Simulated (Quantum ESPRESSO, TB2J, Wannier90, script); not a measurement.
# NaVS2: do exchange couplings predict the energies of magnetic orders?, part 2 of 2

Aim: exchange couplings of NaVS2 from a Wannier model, and a test of them on the energies of other orders.

Quantum ESPRESSO, Wannier90 and TB2J; PBE, plane waves, collinear spins.

So far. Step 2 (The magnetic state): The run ends ferromagnetic, in the typed pattern.

## Step 7: Couplings by TB2J, mesh 7×7×7

TB2J builds Green's functions from the two spin models and rotates the on-site exchange splitting of each magnetic atom.

Run with:

```bash
> OMP_NUM_THREADS=1 wann2J.py --posfile POSCAR --efermi 7.8696 --kmesh 7 7 7 --elements V --prefix_up w_up --prefix_down w_dn --emin -15.0 --nz 60 --rcut 8 --np 1 --output_path TB2J_results > tb2j.out
```

Numbers of over 12 decimals in the logs are rounded to 6 here.

What it wrote:

```text
TB2J version 0.9.22
Copyright (C) 2018-2026  TB2J group.
This software is distributed with the 2-Clause BSD License, without any warranty. For more details, see the LICENSE file delivered with this software.
Reading atomic structure from file ./POSCAR.
Reading Wannier90 hamiltonian: spin up.
Reading Wannier90 hamiltonian: spin down.
Starting to calculate exchange.
Using CPU for calculation.
starting to prepare eigenvalues and eigenvectors for 343 k-points...
Finished preparing eigenvalues and eigenvectors.
starting to prepare eigenvalues and eigenvectors for 343 k-points...
Finished preparing eigenvalues and eigenvectors.
A gap is found at -14.307008, set emin to it.
Green's function Calculation started.
All calculation finished. The results are in TB2J_results directory.
```

Hardware: 1 MPI rank of Intel Xeon Platinum 8559C (Emerald Rapids), shared host.

The first shells (meV; mean, least and largest); the sums below use all pairs:

```tsv
pair	distance (Å)	pairs	mean	least	largest
V-V	3.599	6	5.27	5.13	5.34
V-V	6.233	6	0.384	0.384	0.384
V-V	6.787	6	0.237	0.234	0.238
V-V	7.197	6	1.45	1.37	1.49
```

## Step 8: Order with parallel moments +

Each order is converged on its own, with no rigid moments, to test what the couplings predict.

File order.in:

```
&control
  calculation = 'scf', prefix = 'w', outdir = './tmp', pseudo_dir = './pseudo'
/
&system
  ibrav = 0, nat = 4, ntyp = 3
  ecutwfc = 75
  occupations = 'smearing', smearing = 'fd', degauss = 0.003675
  nspin = 2
  starting_magnetization(2) = 0.231
/
&electrons
  conv_thr = 1e-07, mixing_beta = 0.25, mixing_mode = 'local-TF', electron_maxstep = 100
/
CELL_PARAMETERS angstrom
 1.79930101 1.03882692 6.46105470
 -1.79930101 1.03882692 6.46105470
 0.00000000 -2.07765385 6.46105470
ATOMIC_SPECIES
 Na 1.0 Na.upf
 V 1.0 V.upf
 S 1.0 S.upf
ATOMIC_POSITIONS crystal
 Na 0.50000000 0.50000000 0.50000000
 V 0.00000000 0.00000000 0.00000000
 S 0.26437887 0.26437887 0.26437887
 S 0.73562113 0.73562113 0.73562113
K_POINTS automatic
 10 10 10 0 0 0
```

Run with:

```bash
> OMP_NUM_THREADS=1 mpirun -n 4 pw.x -nk 4 -in order.in > order.out
```

What it wrote:

```text
[excerpt: banner, timings and solver notes left out]
[banner, memory and clock lines left out]
     bravais-lattice index     =            0
     lattice parameter (alat)  =      12.8254  a.u.
     unit-cell volume          =     488.9881 (a.u.)^3
     number of atoms/cell      =            4
     number of atomic types    =            3
     number of electrons       =        34.00
[...]
xc contribution           =     -49.52220236 Ry
     ewald contribution        =    -170.32674579 Ry
     total magnetization       =     2.00 Bohr mag/cell
     absolute magnetization    =     2.29 Bohr mag/cell
     convergence has been achieved in  11 iterations
     XML data file, charge density, pseudopotentials, collected wavefunctions
                                        0.00s GPU  (    2323 calls)
                                        0.00s GPU  (    2323 calls)
[key lines of the parts left out:]
!    total energy              =    -283.50199216 Ry
the Fermi energy is     7.8729 ev
```

The job ended after 3.6 min (4 MPI ranks).

The typed signs were kept, and the largest moment is 1.77 μB.

## Step 9: Order antiferro q=(0,0,1/2) +−

The next order is run with the same settings on a mesh of roughly like spacing.

File order.in:

```
&control
  calculation = 'scf', prefix = 'w', outdir = './tmp', pseudo_dir = './pseudo'
/
&system
  ibrav = 0, nat = 8, ntyp = 4
  ecutwfc = 75
  occupations = 'smearing', smearing = 'fd', degauss = 0.003675
  nspin = 2
  starting_magnetization(2) = 0.231
  starting_magnetization(3) = -0.231
/
&electrons
  conv_thr = 1e-07, mixing_beta = 0.25, mixing_mode = 'local-TF', electron_maxstep = 100
/
CELL_PARAMETERS angstrom
 1.79930101 1.03882692 6.46105470
 -1.79930101 1.03882692 6.46105470
 0.00000000 -4.15530769 12.92210940
ATOMIC_SPECIES
 Na 1.0 Na.upf
 V1 1.0 V.upf
 V2 1.0 V.upf
 S 1.0 S.upf
ATOMIC_POSITIONS crystal
 Na 0.50000000 0.50000000 0.25000000
 Na 0.50000000 0.50000000 0.75000000
 V1 0.00000000 0.00000000 0.00000000
 V2 0.00000000 0.00000000 0.50000000
 S 0.26437887 0.26437887 0.13218943
 S 0.26437887 0.26437887 0.63218944
 S 0.73562113 0.73562113 0.36781056
 S 0.73562113 0.73562113 0.86781056
K_POINTS automatic
 10 10 5 0 0 0
```

What it wrote:

```text
[excerpt: banner, timings and solver notes left out]
[banner, memory and clock lines left out]
     bravais-lattice index     =            0
     lattice parameter (alat)  =      12.8254  a.u.
     unit-cell volume          =     977.9762 (a.u.)^3
     number of atoms/cell      =            8
     number of atomic types    =            4
     number of electrons       =        68.00
[...]
xc contribution           =     -99.00324639 Ry
     ewald contribution        =    -340.65349023 Ry
     total magnetization       =     0.00 Bohr mag/cell
     absolute magnetization    =     4.11 Bohr mag/cell
     convergence has been achieved in  15 iterations
     XML data file, charge density, pseudopotentials, collected wavefunctions
                                        0.00s GPU  (    4592 calls)
                                        0.00s GPU  (    4592 calls)
[key lines of the parts left out:]
!    total energy              =    -567.00014740 Ry
the Fermi energy is     7.7708 ev
```

Elapsed: 24 min, on 4 MPI ranks.

The typed signs were kept, and the largest moment is 1.63 μB.

## Step 10: Prediction against energy

With E = −Σ J e·e over ordered pairs, the couplings give each order's energy by summing J times the product of the signs. Wavevectors q are fractions of the reciprocal vectors of the primitive cell. Both columns are counted from the first order, in meV a magnetic atom.

```tsv
order	largest moment (μB)	self-consistent	from the couplings
ferro +	1.77	0.0	0.0
antiferro q=(0,0,1/2) +−	1.63	26.1	50.0
```

## Step 11: Summary of results

```json
{
 "energy of antiferro q=(0,0,1/2) +− above the first order": "26.1 meV self-consistent, 50.0 meV from the couplings"
}
```

What this shows: For antiferro q=(0,0,1/2) +− the couplings predict 50.0 meV and the self-consistent runs give 26.1 meV, a ratio of 1.92. Of the orders run, ferro + lies lowest. The couplings were taken on one mesh alone. The couplings reach to 7.7 Å, describe small rotations about one state, and rest on the on-site splitting alone; TB2J also has known faults with misplaced Wannier centres. Other orders than these were not tried. The cell comes from a database of computed structures and need not be a phase that has been made.

[Logs and program files are shortened in this print: banners, set-up blocks, solver, clock and traceback lines can be left out without a mark of their own.]

[Logs are printed without paths, hosts, clocks, repeated set-up lines and the standing remarks that a program may print on its own settings, such as how far it seeks lower states.]

[Hosts, paths, dates, database ids (printed as entryN), source tags and the programs' standing remarks are cut or masked in the printed files.]

[Where a cell is said to come from a database of computed structures, the database is the Materials Project.]

[Lattice constants of own cells that a recipe calls measured were typed without a cited source.]

[This study's Quantum ESPRESSO runs used version 7.5.]
